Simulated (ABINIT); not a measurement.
**PbSe (Clausthalite): G0W0 with ABINIT, start to end**

How does a plane-wave GW calculation on PbSe (Clausthalite) run from the first input to the gap?

Calculated with ABINIT 10.8.3; PBE and many-body steps on it, plane waves.

## Step 1: Set-up

Symmetry: Fm-3m, No. 225, cubic system. The conventional cell has a = 6.121 Å, b = 6.121 Å, c = 6.121 Å, α = 90.00°, β = 90.00°, γ = 90.00°. Nearest to Pb lie 6 Se at 3.06 Å. Se has 6 Pb at 3.06 Å nearest. Farther neighbours and most contacts between anions are not listed.

Structure file:

```cif
data_structure
_symmetry_space_group_name_H-M 'Fm-3m'
_symmetry_Int_Tables_number 225
_cell_length_a 6.1213
_cell_length_b 6.1213
_cell_length_c 6.1213
_cell_angle_alpha 90.000
_cell_angle_beta 90.000
_cell_angle_gamma 90.000
_cell_volume 229.37
loop_
_atom_site_label
_atom_site_type_symbol
_atom_site_symmetry_multiplicity
_atom_site_Wyckoff_symbol
_atom_site_fract_x
_atom_site_fract_y
_atom_site_fract_z
_atom_site_occupancy
Pb1 Pb 4 a 0.00000 0.00000 0.00000 1
Se1 Se 4 b 0.50000 0.00000 0.00000 1
```

The cell and positions come from the Crystallography Open Database and are kept as given unless a step says otherwise.

## Step 2: Ground state

This step: ABINIT 10.8.3; DFT, PBE with spin-orbit coupling, plane waves, norm-conserving pseudopotentials.

The ground-state density comes first.

Input file run.abi:

```
acell 3*1.0 Angstrom
rprim 
  -0.000000000000 3.060650000000 3.060650000000
  3.060650000000 0.000000000000 3.060650000000
  3.060650000000 3.060650000000 -0.000000000000
ntypat 2
znucl 82 34
natom 2
typat 1 2
xred 
  0.000000000000 0.000000000000 0.000000000000
  0.500000000000 0.500000000000 0.500000000000
pp_dirpath "pseudos"
pseudos "Pb.upf, Se.upf"
ecut 48
nspinor 2
ngkpt 4 4 4
nshiftk 1
shiftk 0 0 0
kptopt 1
chksymbreak 0
nband 56
occopt 1
tolvrs 1e-10
nstep 60
prtwf 0
optforces 0
optstress 0
indata_prefix "in"
outdata_prefix "out"
tmpdata_prefix "tmp"
```

Command:

```bash
$ OMP_NUM_THREADS=1 mpirun -n 4 abinit run.abi > log
```

Numbers of over 12 decimals in the logs are rounded to 6 here.

The log of the run:

```text
.Version 10.8.3 of ABINIT. v10.8.2 released Aug 2026.

 Symmetries : space group Fm -3 m (#225); Bravais cF (face-center cubic)
================================================================================
 Values of the parameters that define the memory need of the present run
     intxc =       0    ionmov =       0      iscf =       7    lmnmax =      18
     lnmax =      18     mgfft =      54  mpssoang =       5    mqgrid =    3001
     natom =       2  nloc_mem =       1    nspden =       1   nspinor =       2
    nsppol =       1      nsym =      48    n1xccc =    2501    ntypat =       2
    occopt =       1   xclevel =       2
-    mband =          56        mffmem =           1         mkmem =           2
       mpw =        6183          nfft =      157464          nkpt =           8
================================================================================
  Rough estimation (10% accuracy) of disk space for files :
================================================================================

--------------------------------------------------------------------------------
------------- Echo of variables that govern the present computation ------------
--------------------------------------------------------------------------------
 -outvars: echo values of preprocessed input variables --------
            acell      1.8897261259E+00  1.8897261259E+00  1.8897261259E+00 Bohr

      chksymbreak           0
             ecut      4.80000000E+01 Hartree
-          fftalg         312

              ixc     -101130
              kpt      0.00000000E+00  0.00000000E+00  0.00000000E+00
                       2.50000000E-01  0.00000000E+00  0.00000000E+00
                       5.00000000E-01  0.00000000E+00  0.00000000E+00
                       2.50000000E-01  2.50000000E-01  0.00000000E+00
                       5.00000000E-01  2.50000000E-01  0.00000000E+00
                      -2.50000000E-01  2.50000000E-01  0.00000000E+00
                       5.00000000E-01  5.00000000E-01  0.00000000E+00
                      -2.50000000E-01  5.00000000E-01  2.50000000E-01
         kptrlatt        4    0    0      0    4    0      0    0    4
          kptrlen      3.27180586E+01
P           mkmem           2
            natom           2
            nband          56
            ngfft          54      54      54
             nkpt           8
          nspinor           2
            nstep          60
             nsym          48
           ntypat           2
              occ      1.000000  1.000000  1.000000  1.000000  1.000000  1.000000
                       1.000000  1.000000  1.000000  1.000000  1.000000  1.000000
                       1.000000  1.000000  1.000000  1.000000  1.000000  1.000000
                       1.000000  1.000000  1.000000  1.000000  1.000000  1.000000
                       1.000000  1.000000  1.000000  1.000000  1.000000  1.000000
                       1.000000  1.000000  1.000000  1.000000  1.000000  1.000000
                       1.000000  1.000000  1.000000  1.000000  1.000000  1.000000
                       1.000000  1.000000  1.000000  1.000000  0.000000  0.000000
                       0.000000  0.000000  0.000000  0.000000  0.000000  0.000000
                       0.000000  0.000000
        optforces           0
        optstress           0
            prtwf           0
            rprim     -0.0000000000E+00  3.0606500000E+00  3.0606500000E+00
                       3.0606500000E+00  0.0000000000E+00  3.0606500000E+00
                       3.0606500000E+00  3.0606500000E+00 -0.0000000000E+00
          spgroup         225

           tolvrs      1.00000000E-10

             xred      0.0000000000E+00  0.0000000000E+00  0.0000000000E+00
                       5.0000000000E-01  5.0000000000E-01  5.0000000000E-01
            znucl       82.00000   34.00000

================================================================================

 chkinp: Checking input parameters for consistency.

================================================================================
== DATASET  1 ==================================================================
-   mpi_nproc: 4, omp_nthreads: 1 (-1 if OMP is not activated)

--- !DatasetInfo
iteration_state: {dtset: 1, }
dimensions: {natom: 2, nkpt: 8, mband: 56, nsppol: 1, nspinor: 2, nspden: 1, mpw: 6183, }
cutoff_energies: {ecut:  48.0, pawecutdg:  -1.0, }
electrons: {nelect:   4.60000000E+01, charge:   0.00000000E+00, occopt:   1.00000000E+00, tsmear:   1.00000000E-02, }

 Real(R)+Recip(G) space primitive vectors, cartesian coordinates (Bohr,Bohr^-1):
 R(1)=  0.0000000  5.7837903  5.7837903  G(1)= -0.0864485  0.0864485  0.0864485
 R(2)=  5.7837903  0.0000000  5.7837903  G(2)=  0.0864485 -0.0864485  0.0864485
 R(3)=  5.7837903  5.7837903  0.0000000  G(3)=  0.0864485  0.0864485 -0.0864485
 Unit cell volume ucvol=  3.8696136E+02 bohr^3
 Angles (23,13,12)=  6.00000000E+01  6.00000000E+01  6.00000000E+01 degrees

 getcut: wavevector=  0.0000  0.0000  0.0000  ngfft=  54  54  54
         ecut(hartree)=     48.000   => boxcut(ratio)=   2.11753

--- Pseudopotential description ------------------------------------------------
- Pb Generated using ONCVPSP code by D. R. Hamann
- 82.00000  22.00000  180507                  znucl, zion, pspdat
12 -101130 2 -1 1782                          pspcod,pspxc,lmax,lloc,mmax
     nproj     2     4     4     0
     spin-orbit psp
        nprojso     4     4     0
  pspatm : epsatm=   27.18792780
         --- l  ekb(1:nproj) -->
[...]
1    7.409904    1.294736    0.011676    0.003946
             2    3.444475    0.437989    0.001358    0.000148
  spin-orbit 1    1.483409   -0.533195    0.099372   -0.022495
  spin-orbit 2    0.179886   -0.057429    0.015711   -0.000831
 pspatm: atomic psp has been read  and splines computed

- Se Generated using ONCVPSP code by D. R. Hamann
- 34.00000  24.00000  180506                  znucl, zion, pspdat
12 -101130 2 -1 1214                          pspcod,pspxc,lmax,lloc,mmax
     nproj     2     2     2     0
     spin-orbit psp
        nprojso     4     3     0
  pspatm : epsatm=   25.40007005
         --- l  ekb(1:nproj) -->
[...]
2  -10.023456   -4.446239
  spin-orbit 1    0.229742    0.110085   -0.000668   -0.000080
  spin-orbit 2    0.019957    0.015212   -0.000061
 pspatm: atomic psp has been read  and splines computed

   2.41904790E+03                                ecore*ucvol(ha*bohr**3)
--------------------------------------------------------------------------------

_setup2: Arith. and geom. avg. npw (full set) are    6142.953    6142.932

================================================================================

--- !BeginCycle
iteration_state: {dtset: 1, }
solver: {iscf: 7, nstep: 60, nline: 4, wfoptalg: 0, }
tolerances: {tolvrs: 1.00E-10, }

     iter   Etot(hartree)      deltaE(h)  residm     vres2
 ETOT  1  -546.47159435634    -5.465E+02 1.364E+00 4.125E+01
 ETOT  2  -548.24558125201    -1.774E+00 2.662E-02 7.356E+01
 ETOT  3  -548.25132856271    -5.747E-03 3.929E-03 1.616E+01
 ETOT  4  -548.25296597378    -1.637E-03 1.708E-03 7.352E-01
 ETOT  5  -548.25303942008    -7.345E-05 1.518E-03 3.776E-02
 ETOT  6  -548.25304328163    -3.862E-06 1.288E-03 1.066E-03
 ETOT  7  -548.25304330186    -2.023E-08 4.012E-04 1.387E-03
 ETOT  8  -548.25304341880    -1.169E-07 6.428E-04 3.204E-05
 ETOT  9  -548.25304342110    -2.301E-09 1.643E-04 8.883E-07
 ETOT 10  -548.25304342108     2.240E-11 2.335E-04 6.323E-10
 ETOT 11  -548.25304342114    -6.196E-11 5.602E-05 7.796E-12

 At SCF step   11       vres2   =  7.80E-12 < tolvrs=  1.00E-10 =>converged.

--- !ResultsGS
iteration_state: {dtset: 1, }
comment   : Summary of ground state results
lattice_vectors:
- [ -0.0000000,   5.7837903,   5.7837903, ]
- [  5.7837903,   0.0000000,   5.7837903, ]
- [  5.7837903,   5.7837903,  -0.0000000, ]
lattice_lengths: [   8.17951,    8.17951,    8.17951, ]
lattice_angles: [ 60.000,  60.000,  60.000, ] # degrees, (23, 13, 12)
lattice_volume:   3.8696136E+02
convergence: {deltae: -6.196E-11, res2:  7.796E-12, residm:  5.602E-05, diffor:  0.000E+00, }
etotal    :  -5.48253043E+02
entropy   :   0.00000000E+00
fermie    :   2.56966165E-01
cartesian_stress_tensor: null
pressure_GPa: null
xred      :
- [  0.0000E+00,   0.0000E+00,   0.0000E+00, Pb]
- [  5.0000E-01,   5.0000E-01,   5.0000E-01, Se]
cartesian_forces: null
force_length_stats: {min: null, max: null, mean: null, }

 Integrated electronic density in atomic spheres:
 ------------------------------------------------
 Atom  Sphere_radius  Integrated_density
    1        2.00000         17.99368688
    2        2.00000         21.18677940
================================================================================

 ----iterations are completed or convergence reached----

 Mean square residual over all n,k,spin=   25.537E-08; max=  56.017E-06
 reduced coordinates (array xred) for    2 atoms
       0.000000000000      0.000000000000      0.000000000000
       0.500000000000      0.500000000000      0.500000000000
 rms dE/dt=  0.0000E+00; max dE/dt=  0.0000E+00; dE/dt below (all hartree)
    1       0.000000000000      0.000000000000      0.000000000000
    2       0.000000000000      0.000000000000      0.000000000000

 cartesian coordinates (angstrom) at end:
    1      0.000000     0.000000     0.000000
    2      3.060650     3.060650     3.060650
 length scales=  1.889726125908  1.889726125908  1.889726125908 bohr
              =  1.000000000000  1.000000000000  1.000000000000 angstroms
 prteigrs : about to open file out_EIG
 Fermi (or HOMO) energy (hartree) =   0.25697   Average Vxc (hartree)=  -0.37039
 Eigenvalues (hartree) for nkpt=   8  k points:
 kpt#   1, nband= 56, wtk=  0.01563, kpt=  0.0000  0.0000  0.0000 (reduced coord)
  -7.37131   -7.37131   -5.29371   -5.29371   -5.07792   -5.07792   -5.07792   -5.07792
  -4.85034   -4.85034   -3.32285   -3.32285   -2.50219   -2.50219   -2.50219   -2.50219
  -1.49981   -1.49981   -1.49981   -1.49981   -1.46697   -1.46697   -1.46697   -1.46697
  -1.46694   -1.46694   -0.40478   -0.40478   -0.40478   -0.40478   -0.31052   -0.31052
  -0.31052   -0.31052   -0.31052   -0.31052   -0.23873   -0.23873    0.03401    0.03401
   0.17432    0.17432    0.19866    0.19866    0.19866    0.19866    0.37630    0.37630
   0.46323    0.46323    0.46323    0.46323    0.50263    0.50263    0.50266    0.50267
 prteigrs : prtvol=0 or 1, do not print more k-points.

--- !EnergyTerms
iteration_state     : {dtset: 1, }
comment             : Components of total free energy in Hartree
kinetic             :  2.05177723640241E+02
hartree             :  1.99328305468102E+02
xc                  : -6.28294734179015E+01
Ewald energy        : -2.59808509956887E+02
psp_core            :  6.25139389375948E+00
local_psp           : -5.63406759353129E+02
non_local_psp       : -7.29657236953233E+01
total_energy        : -5.48253043421139E+02
total_energy_eV     : -1.49187253250672E+04
band_energy         : -8.96989709747975E+01

== END DATASET(S) ==============================================================
================================================================================

 -outvars: echo values of variables after computation  --------
           etotal     -5.4825304342E+02
            nband          56
             nkpt           8
          spgroup         225
 [... the other variables as echoed above ...]

 Calculation completed.
```

Elapsed: 4.5 min, on 4 MPI ranks of Intel Xeon Platinum 8259CL at 2.50GHz (Skylake/Cascade Lake), shared host; peak memory 0.54 GiB; 18 min of CPU time.

This step gave:

* total energy: -14918.7253 eV
* gap: 0.1717 eV
* k of the valence top: 0.5, 0, 0
* k of the conduction bottom: 0.5, 0, 0
* least direct gap: 0.1717 eV

The gap is direct, at (0.500, 0.000, 0.000).

(Part 1 of 3 ends here.)

[Paths, hosts, dates, memory and timing lines, banners, echoed tables and standing remarks are left out of the program output.]

[Logs are printed without paths, hosts, clocks, repeated set-up lines and the standing remarks that a program may print on its own settings, such as how far it seeks lower states.]

[Runs of the session that timed out or met a known fault of the program may be left out.]

[Hosts, paths, dates, database ids (printed as entryN), source tags and the programs' standing remarks are cut or masked in the printed files.]

[G0W0 gaps are taken among the corrected bands and points alone; a level outside them can change the order at an edge.]

[Where the unnamed code stands beside ABINIT at settings called matched, ABINIT's density can come from a denser mesh and the files from another edition; pairs whose starting gaps differed by over 0.03 eV were left out, so agreement reads better than it is.]
